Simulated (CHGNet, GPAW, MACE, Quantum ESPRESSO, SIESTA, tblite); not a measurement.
# Running LaC2 with scattered vacancies (105 atoms) with tblite

How near does tblite come to plane waves for LaC2 with scattered vacancies (105 atoms)?

Main program and level: tblite 0.8.0; the method is named at each step.

### 1. Set-up

The cell holds 105 atoms: 35 La and 70 C. Cell: a = 11.802 Å, b = 11.802 Å, c = 13.144 Å, α = 90.0°, β = 90.0°, γ = 90.0°. It derives from LaC2 (I4/mmm (measured, COD)), repeated 3×3×2. I4/mmm (COD entry) LaC2 (cell 3.934, 3.934, 6.572, 90, 90, 90), 3 x 3 x 2 conventional cells, 1 La, 2 C removed at random; not relaxed, displaced by a Gaussian of 0.02 Å. Then every atom was moved at random, 0.02 Å r.m.s. a Cartesian component.

The yardstick, on the same geometry:

```
method                 : Kohn-Sham DFT, PBE, SSSP efficiency 1.3.0 pseudopotentials, plane waves (Quantum ESPRESSO 7.5); sssp-pbe-1.3.0-efficiency, cutoffs 60/480 Ry, Γ point
r.m.s. force component : 1.267 eV/Å
longest force          : 7.428 eV/Å
pressure               : 1.658 GPa
time                   : 16 min on 4 MPI ranks of Arm Neoverse V2, shared host
CPU time               : 64 min
```

### 2. GFN1-xTB

Method: GFN1-xTB tight binding, diagonalisation.

run.py

```python
import numpy as np
from ase.io import read
from tblite.ase import TBLite

atoms = read("structure.xyz")
atoms.calc = TBLite(method="GFN1-xTB", electronic_temperature=580, accuracy=1.0, max_iterations=250, mixer_damping=0.1, verbosity=1)
energy = atoms.get_potential_energy()
forces = atoms.get_forces()
print(f"energy {energy:.6f} eV")
print("forces (eV/A)")
for i, (a, f) in enumerate(zip(atoms, forces)):
    print(f"{i:4d} {a.symbol:2s} {f[0]:10.5f} {f[1]:10.5f} {f[2]:10.5f}")
stress = -atoms.get_stress(voigt=False) * 160.21766
print("stress (GPa, compression positive)")
for row in stress:
    print(" ".join(f"{x:10.4f}" for x in row))
print("charges (e)")
print(np.array2string(atoms.get_charges(), precision=4, suppress_small=True, max_line_width=110, threshold=100000))
```

structure.xyz

```xyz
105
Lattice="11.80200 0.00000 0.00000 0.00000 11.80200 0.00000 0.00000 0.00000 13.14400" Properties=species:S:1:pos:R:3 pbc="T T T"
La 0.01912 0.01511 13.12507
La 2.01472 1.99654 3.28363
C 11.78630 11.79704 2.66389
C 11.79209 11.79067 3.94819
C 1.96893 1.99808 5.91651
C 1.96846 2.01732 0.65365
La 0.00047 11.78442 6.57910
La 1.93458 1.98805 9.84906
C 0.00295 11.78512 9.22446
C 0.01794 0.03694 10.52335
C 1.97117 1.98297 12.55567
C 1.95477 1.97990 7.23827
La 11.79456 3.90139 0.01538
La 1.93199 5.92720 3.30742
C 11.79940 3.93691 2.64076
C 0.02054 3.93845 3.88944
C 1.92420 5.90560 5.92545
C 1.95040 5.87669 0.63144
La 0.01039 3.95060 6.54545
La 1.94403 5.85615 9.83408
C 11.76471 3.91685 9.22209
C 0.02219 3.93703 10.49207
C 1.95075 5.93853 12.46945
C 1.90945 5.89498 7.19976
La 11.76766 7.83417 0.04692
La 1.96208 9.84782 3.31203
C 0.00602 7.82355 2.60212
C 0.02667 7.86367 3.89982
C 1.98852 9.86635 5.86420
C 1.94863 9.85479 0.69072
La 11.79338 7.81505 6.57174
La 1.94957 9.84098 9.88573
C 11.79740 7.86851 9.25850
C 11.77238 7.90238 10.53439
C 1.89351 9.82127 12.53583
C 1.98309 9.87851 7.25154
La 5.92213 1.98038 3.27207
C 3.91201 11.77438 2.64260
C 3.93915 11.77403 3.94806
C 5.91068 1.99855 5.89863
C 5.94018 2.02735 0.62079
La 3.95379 0.00071 6.56004
La 5.88448 1.99725 9.84144
C 3.94989 11.77792 9.20356
C 5.91245 1.92479 12.53215
C 5.94290 1.97825 7.17938
La 3.97255 3.96842 13.12652
La 5.93050 5.90702 3.24972
C 3.87637 3.91343 2.64221
C 3.89678 3.90729 3.96620
C 5.93558 5.88342 5.99274
C 5.85804 5.87067 0.63932
La 3.99297 3.91012 6.60381
La 5.84400 5.89073 9.84486
C 3.93904 3.89796 9.24023
C 3.94919 3.93184 10.47380
[... 45 atom lines left out ...]
C 7.85494 7.83771 9.21736
C 7.83629 7.83488 10.48142
C 9.83732 9.84487 12.51401
C 9.82162 9.78527 7.18661
```

On the command line:

```
$ OMP_NUM_THREADS=1 python run.py > output.txt
```

What it wrote:

```text
------------------------------------------------------------
  cycle        total energy    energy error   density error
------------------------------------------------------------
      1     -137.9275565817  -1.3959887E+02   1.2614192E+00
      2     -170.8650353614  -3.2937479E+01   1.1485613E+00
      3     -195.4012488172  -2.4536213E+01   1.2040280E+00
      4     -200.0548398449  -4.6535910E+00   1.2356821E+00
      5     -174.7852956505   2.5269544E+01   1.0760947E+00
      6     -232.8900998095  -5.8104804E+01   1.2713692E+00
      7     -242.7004523290  -9.8103525E+00   1.2692817E+00
      8     -211.4080296869   3.1292423E+01   1.1170062E+00
      9     -197.7338945513   1.3674135E+01   1.0720412E+00
     10     -167.9131527018   2.9820742E+01   7.6580973E-01
     11     -251.4547189639  -8.3541566E+01   1.2360282E+00
     12     -210.6061084845   4.0848610E+01   1.0267008E+00
     13     -223.0171055887  -1.2410997E+01   1.1114733E+00
     14     -263.0073048920  -3.9990199E+01   1.1679365E+00
     15     -271.6343713924  -8.6270665E+00   1.1130702E+00
     16     -229.6066194331   4.2027752E+01   1.0254132E+00
     17     -191.9331427635   3.7673477E+01   8.2461490E-01
     18     -204.5216538550  -1.2588511E+01   8.2025971E-01
     19     -212.3965824575  -7.8749286E+00   8.8003304E-01
     20     -213.5673857161  -1.1708033E+00   8.6047309E-01
     21     -211.5648695076   2.0025162E+00   8.9415145E-01
     22     -194.4867235653   1.7078146E+01   7.9290468E-01
     23     -218.1433664059  -2.3656643E+01   9.0832497E-01
     24     -226.7136818417  -8.5703154E+00   9.3707481E-01
[...]
70     -172.9160291079  -1.5366766E-05   2.7799064E-04
     71     -172.9160292536  -1.4566589E-07   2.6416401E-04
     72     -172.9160299361  -6.8245171E-07   2.0736772E-04
     73     -172.9160307466  -8.1053594E-07   1.2736414E-04
     74     -172.9160310956  -3.4897795E-07   7.5355228E-05
     75     -172.9160312147  -1.1912911E-07   4.1678694E-05
     76     -172.9160312423  -2.7566387E-08   2.7482334E-05
     77     -172.9160312546  -1.2322289E-08   1.7036304E-05
------------------------------------------------------------
energy -4705.284876 eV
forces (eV/A)
   0 La    0.60046    0.05671    0.04705
   1 La    0.21352   -0.25755   -0.25562
   2 C    -0.11806    0.02016    2.93582
   3 C    -0.03936    0.00939   -2.92525
   4 C    -0.08435   -0.11929    5.02811
   5 C    -0.16712    0.05222   -0.06379
   6 La    0.04849    0.01100    0.03169
   7 La    0.44699   -0.40589    0.22592
   8 C    -0.19019    0.12005    3.82907
   9 C    -0.34071   -0.18781   -3.95329
  10 C    -0.04964    0.13611   -0.12976
  11 C    -0.04762    0.17977   -5.12716
  12 La    0.01617   -0.00737   -0.05104
  13 La    0.08868   -0.04984   -0.09058
  14 C    -0.06682    0.03274    0.32213
  15 C    -0.04097   -0.01226   -0.22509
  16 C     0.03114   -0.01065    2.30304
  17 C    -0.16289    0.23827   -4.26059
  18 La    0.03422   -0.04536    0.00811
  19 La    0.08529    0.01392    0.03907
  20 C     0.14365    0.04084    2.00806
  21 C    -0.12938   -0.00896   -2.02376
  22 C    -0.15477   -0.24256    4.28931
  23 C     0.13158    0.00678   -2.22584
[...]
97 C     0.05357    0.03743    1.23230
  98 C     0.02908   -0.05792   -1.01773
  99 La   -0.01805    0.02886   -0.09260
 100 La   -0.00764    0.01149    0.01548
 101 C    -0.01244    0.04204    1.40663
 102 C     0.11572    0.11959   -1.42840
 103 C    -0.09308   -0.01397    1.00538
 104 C     0.00411    0.02829   -1.16608
stress (GPa, compression positive)
    4.7992     0.0125    -0.0599
    0.0125     4.8064     0.0498
   -0.0599     0.0498    -5.1562
charges (e)
[ 0.58    0.5775 -0.2561 -0.2711 -0.2739 -0.2627  0.5274  0.6013 -0.2641 -0.2601 -0.2565 -0.2451  0.5382
  0.5379 -0.2669 -0.2656 -0.2589 -0.2568  0.5133  0.5145 -0.2668 -0.2665 -0.2741 -0.2678  0.5395  0.5736
 -0.267  -0.2657 -0.2811 -0.2562  0.5026  0.609  -0.269  -0.2615 -0.2618 -0.2389  0.5865 -0.2145 -0.3214
 -0.2735 -0.2553  0.6051  0.6036 -0.7659 -0.2537 -0.2528  0.6436  0.6118 -0.2264 -0.2917 -0.2536 -0.8885
  0.5247  0.5178 -0.2689 -0.2515 -0.2689  0.64    0.583  -0.2234 -0.2898 -0.2707 -0.2536  0.5243  0.6016
 -0.2653 -0.2518 -0.2583 -0.2473  0.5875  0.5238 -0.2545 -0.2678 -0.2578 -0.2707  0.52    0.5227 -0.2672
 -0.2563 -0.2654 -0.2667  0.5975  0.5252 -0.2404 -0.2814 -0.2599 -0.2628  0.518   0.511  -0.2716 -0.2611
 -0.271  -0.2637  0.5897  0.5179 -0.2348 -0.287  -0.2597 -0.2643  0.5087  0.5129 -0.2701 -0.2642 -0.2686
 -0.2637]
```

Banners, paths, timers and routine set-up lines are dropped from the logs unmarked, and long logs keep their key lines alone; longer cuts are marked.

Numbers from this run, and their distance from the reference:

```
r.m.s. force component                  : 1.742 eV/Å
r.m.s. difference of force components   : 1475 meV/Å
longest difference of force vectors     : 3887 meV/Å
force difference over r.m.s. force      : 116.4 %
slope of forces against the reference's : 0.7673
correlation of force components         : 0.558
pressure                                : 1.483 GPa
pressure difference                     : -0.1749 GPa
```

Length of the force difference by element (eV/Å):

```csv
element,atoms,mean,most
C,70,3.0,3.9
La,35,0.53,1.1
```

Local excerpt of 10 atoms (numbers count through the whole input) about C52, whose charge lies farthest from its element's mean; x, y, z are measured from there.

```csv
atom,x,y,z,distance (Å),bonds,Mulliken charge (e),Fx,Fy,Fz (eV/Å)
C52,0.00,0.00,0.00,0.00,5,-0.89,0.01,0.09,-0.71
La48,0.07,0.04,2.61,2.61,10,0.61,-0.06,-0.04,-0.11
La47,-1.89,-1.90,-0.66,2.76,9,0.64,0.29,-0.34,0.01
La82,1.97,-1.91,-0.63,2.82,9,0.60,-0.34,0.30,0.03
La94,1.96,1.97,-0.69,2.87,9,0.59,-0.34,-0.33,-0.02
La58,-1.93,2.05,-0.64,2.89,9,0.64,0.35,0.27,-0.03
C96,2.01,1.98,1.91,3.41,6,-0.23,0.23,0.18,7.12
C49,-1.98,-1.96,2.00,3.43,6,-0.23,0.03,0.04,5.27
C60,-1.92,2.03,1.99,3.43,6,-0.22,-0.12,-0.25,5.66
C84,2.02,-1.94,2.02,3.46,6,-0.24,0.21,-0.20,4.88
```

Atoms are counted from 1 here, from 0 in the log.

Forces lie 116 % from the reference's; the SCF took 77 steps.

The difference per atom is largest on C (3.0 eV/Å on average, against 0.53 on La).

### 3. Summary of results

```json
{
 "force difference from the reference": "tblite GFN1-xTB, 116 %"
}
```

What this shows: Tight binding differs by 116 % (tblite GFN1-xTB); it is another model, with fitted parameters of its own, and the xTB methods hold dispersion. tblite GFN1-xTB needed 77 SCF steps. Periodic xTB results under one method name differ between programs and library versions. The reference's pressure holds the uncorrected Pulay stress of its 60 Ry basis, so small pressure differences, and their order, may be the reference's own error. The electron count is odd in QE PBE, sssp-1.3.0-efficiency, 60/480 Ry, and they have no spin polarisation, so the unpaired electron is spread evenly over both spins. The reference's pressure of 1.7 GPa belongs to a cell and atoms that aren't relaxed at this level. The runs have no spin polarisation, so any moments at edges, vacancies or dangling bonds can't form. The electronic-structure runs sample only Γ, in a cell whose shortest periodic width is 12 Å, which is coarse for a cell with partly filled levels. Spin–orbit coupling is left out, which matters for the levels of the heavy elements.

[Also dropped from logs without a mark: logging warnings of Python, and SIESTA's first energy breakdown and zero terms.]

[Logs are printed without paths, hosts, clocks, repeated set-up lines and the standing remarks that a program may print on its own settings, such as how far it seeks lower states.]

[Hosts, paths, dates, database ids (printed as entryN), source tags and the programs' standing remarks are cut or masked in the printed files.]
